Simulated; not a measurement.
# LuMn2Ge2: which magnetic order is lowest, part 2 of 2

Does LuMn2Ge2 prefer parallel or opposed moments?

Plane-wave spin-polarised DFT; first run at PBEsol; each input names its own settings.

So far, largest site moment (μB): step 2 (order 1, typed as ferro ++) 2.29; step 3 (start 2: antiferro +−) 2.78; step 4 (run 3 (antiferro q=(0,0,1/2) +−−+)) 2.54.

In doubt: couplings from runs with rigid moments are approximate, which bears on exchange couplings and what follows from them.

**5. Order 4, typed as antiferro q=(0,1/2,0) +−+−**

Level of this step: PBEsol; plane-wave spin-polarised DFT, collinear, PAW, self-consistent single point; PAW set soft_1.

A self-consistent run from these starting moments shows which magnetic state they lead to.

The cell is doubled to 10 atoms to hold this order.

This run holds the same structure in another cell (b 6.124 → 12.247 Å, c 12.247 → 6.124 Å).

File input.yaml:

```yaml
crystal:
  lattice:
    - [-2.00801338, 2.00801338, 5.42545768]
    - [4.01602676, -4.01602676, 10.85091536]
    - [2.00801338, 2.00801338, -5.42545768]
  atoms:
    - { symbol: Lu, position: [0.0, 0.0, 0.0] }
    - { symbol: Lu, position: [0.0, 0.5, 0.0] }
    - { symbol: Mn, position: [0.75, 0.125, 0.5], spin: 3.5 }
    - { symbol: Mn, position: [0.75, 0.625, 0.5], spin: -3.5 }
    - { symbol: Mn, position: [0.25, 0.375, 0.5], spin: 3.5 }
    - { symbol: Mn, position: [0.25, 0.875, 0.5], spin: -3.5 }
    - { symbol: Ge, position: [0.61238208, 0.30619104, 0.0] }
    - { symbol: Ge, position: [0.61238208, 0.80619104, 0.0] }
    - { symbol: Ge, position: [0.38761792, 0.19380896, 0.0] }
    - { symbol: Ge, position: [0.38761792, 0.69380896, 0.0] }
magnetization:
  spin_polarized: true
kpoints:
  mp_grid: { grid: [14, 7, 14] }
hamiltonian:
  xc: pbesol
  pseudopotentials: { kind: paw, paw: { folder: soft_1 }, xc_functional: pbe }
scf:
  occupations: { method: fermi_dirac, width: 0.1 }
  lower_state_search: "off"
checkpoint:
  write: ground.run
  compress: false
  write_wavefunctions: false
  write_every: 100000
```

Command:

```console
> dft run input.yaml --threads 4 --pin off --max-ram 8192MiB --backend cpu --events-out ev --progress --plain --runs-dir out
```

Numbers of over 12 decimals in the logs are rounded to 6 here.

Log:

```text
[...]
Crystal: 10 atoms, lattice volume = 175.009 Å³
Basis set: ecut = 420 eV, 3411 PW (Γ), FFT grids on a1+a3, a2+2a3, a3
Bands: 108, of which v1, the nominal top of the filled ones, is band 83 counted from 1 (82 counted from 0)
Symmetry: 4 space group operations
[...]
k-points: 372 of 1372
[...]
Starting moments: Σ|m| = 14 μB on 4 of 10 sites
[...]
Free energy (F): -61716.943904 eV
[...]
Internal energy: -61716.696997 eV  (E = F + TS)
E sigma→0 (E₀):  -61716.820450 eV
Entropy (-TS):   -0.246907 eV (-24.691 meV/atom)
Fermi energy:    14.099279 eV
[...]
[key lines of the parts left out:]
SCF converged after 14 iterations
Magnetization: 0.0000 μB (83.0000 up, 83.0000 down)
```

The job ended after 3.3 min (4 threads of Arm Neoverse V1, shared host; peak memory 6.1 GiB).

The run ends antiferromagnetic, with moments up to 2.63 μB, 12.1 meV an atom above the first run in free energy.

**6. Run 5 (antiferro q=(0,0,1/2) +−+−)**

The cell is doubled to 10 atoms to hold this order.

input.yaml, the sections that differ from step 5:

```yaml
crystal:
  lattice:
    - [-2.00801338, 2.00801338, 5.42545768]
    - [2.00801338, -2.00801338, 5.42545768]
    - [4.01602676, 4.01602676, -10.85091536]
  atoms:
    - { symbol: Lu, position: [0.0, 0.0, 0.0] }
    - { symbol: Lu, position: [0.0, 0.0, 0.5] }
    - { symbol: Mn, position: [0.75, 0.25, 0.25], spin: 3.5 }
    - { symbol: Mn, position: [0.75, 0.25, 0.75], spin: -3.5 }
    - { symbol: Mn, position: [0.25, 0.75, 0.25], spin: 3.5 }
    - { symbol: Mn, position: [0.25, 0.75, 0.75], spin: -3.5 }
    - { symbol: Ge, position: [0.61238208, 0.61238208, 0.0] }
    - { symbol: Ge, position: [0.61238208, 0.61238208, 0.5] }
    - { symbol: Ge, position: [0.38761792, 0.38761792, 0.0] }
    - { symbol: Ge, position: [0.38761792, 0.38761792, 0.5] }
kpoints:
  mp_grid: { grid: [14, 14, 7] }
# magnetization, hamiltonian, scf, checkpoint: as in step 5
```

Log:

```text
[...]
Crystal: 10 atoms, lattice volume = 175.009 Å³
Basis set: ecut = 420 eV, 3421 PW (Γ), FFT grids on a1+a2+a3, a2, −a1+a2
Bands: 108, of which v1, the nominal top of the filled ones, is band 83 counted from 1 (82 counted from 0)
Symmetry: 8 space group operations
[...]
k-points: 228 of 1372
[...]
Starting moments: Σ|m| = 14 μB on 4 of 10 sites
[...]
Free energy (F): -61716.726720 eV
[...]
Internal energy: -61716.414145 eV  (E = F + TS)
E sigma→0 (E₀):  -61716.570432 eV
Entropy (-TS):   -0.312575 eV (-31.258 meV/atom)
Fermi energy:    14.163875 eV
[...]
[key lines of the parts left out:]
SCF converged after 15 iterations
Magnetization: 0.0000 μB (83.0000 up, 83.0000 down)
```

It took 2.7 min on 4 threads; peak memory 4.2 GiB; 11 min of CPU time.

The run ends antiferromagnetic, with moments up to 2.56 μB, 33.8 meV an atom above the first run in free energy.

**7. The states side by side**

Lowest of the starts tried; no proof of the ground state. Ranking, by row:

| typed order | final state | order kept | energy over the lowest (meV an atom) | energy (meV a magnetic atom) | largest moment (μB) | net moment (μB a cell) | atoms |
| --- | --- | --- | --- | --- | --- | --- | --- |
| ferro ++ | ferromagnetic | yes | 0 | 0 | 2.294 | 4.462 | 5 |
| antiferro q=(0,1/2,0) +-+- | antiferromagnetic | yes | 12.1 | 30.25 | 2.632 | 0 | 10 |
| antiferro +- | antiferromagnetic | yes | 12.15 | 30.39 | 2.776 | 0 | 5 |
| antiferro q=(0,0,1/2) +-+- | antiferromagnetic | yes | 33.82 | 84.55 | 2.563 | 0 | 10 |
| antiferro q=(0,0,1/2) +--+ | antiferromagnetic | yes | 43.53 | 108.8 | 2.537 | 0 | 10 |

**8. Do the couplings give these energies?**

Couplings from a run on the lowest state (rigid moments), the nearest shells, then any above a tenth of the largest J:

| pair | distance (Å) | mean J (meV) | range within the shell (meV) |
| --- | --- | --- | --- |
| Mn–Mn | 2.84 | -7.38 | 0 |
| Mn–Mn | 4.02 | 8.44 | 0 |
| Mn–Mn | 5.43 | 1.24 | 0 |
| Mn–Mn | 5.68 | 0.721 | 0 |
| Mn–Mn | 6.12 | 1.84 | 0 |
| Mn–Mn | 6.35 | 0.689 | 0 |
| Mn–Mn | 6.75 | -2.62 | 6.4 |
| Mn–Mn | 7.85 | -0.131 | 0 |
| Mn–Mn | 8.52 | 1.41 | 0 |

With E = −Σ J e·e over ordered pairs, summed pair by pair out to 11.59 Å, the orders cost (meV a magnetic atom):

| typed order | self-consistent | from the couplings |
| --- | --- | --- |
| ferro ++ | 0.0 | 0.0 |
| antiferro q=(0,1/2,0) +-+- | 30.3 | 37.0 |
| antiferro +- | 30.4 | -77.4 |
| antiferro q=(0,0,1/2) +-+- | 84.5 | 18.4 |
| antiferro q=(0,0,1/2) +--+ | 108.8 | 60.8 |

**9. Summary of results**

```
lowest state found                : ferromagnetic (typed ferro ++)
largest site moment in that state : 2.29 μB
net moment a cell in that state   : 4.46 μB
next state                        : antiferromagnetic, 30.3 meV a magnetic atom higher
```

Of the runs that finished, the ferromagnetic state from the start «ferro ++» lies lowest, with moments up to 2.29 μB, 30 meV a magnetic atom below the next, an antiferromagnetic state. A coupling run on the lowest state with moments reads a negative rotation (-152 meV a cell at q = (0.00, 0.00, 0.00) of its cell, a point of a coarse mesh), so another order, collinear or not, may lie lower; for orders in the ranking the self-consistent energies outweigh this reading. The couplings rank the orders otherwise than the self-consistent runs; why was not tested.

**Limits.** Only free energies at a smearing of 0.1 eV are compared; with states at the Fermi level the differences shift at zero width. Only 5 distinct end states were reached, which is no proof of the ground state: further patterns and wavevectors are not in the ranking. The cell is a computed entry of a database, at its computed volume; whether it is the phase that this substance takes at low temperature was not checked, so the results belong to this structure alone. The program's own search for lower states was off in the run that this rests on.

[Logs and program files are shortened in this print: banners, set-up blocks, solver, clock and traceback lines can be left out without a mark of their own.]

[Logs are printed without paths, hosts, clocks, repeated set-up lines and the standing remarks that a program may print on its own settings, such as how far it seeks lower states.]

[Hosts, paths, dates, database ids (printed as entryN), source tags and the programs' standing remarks are cut or masked in the printed files.]

[Where a cell is said to come from a database of computed structures, the database is the Materials Project.]
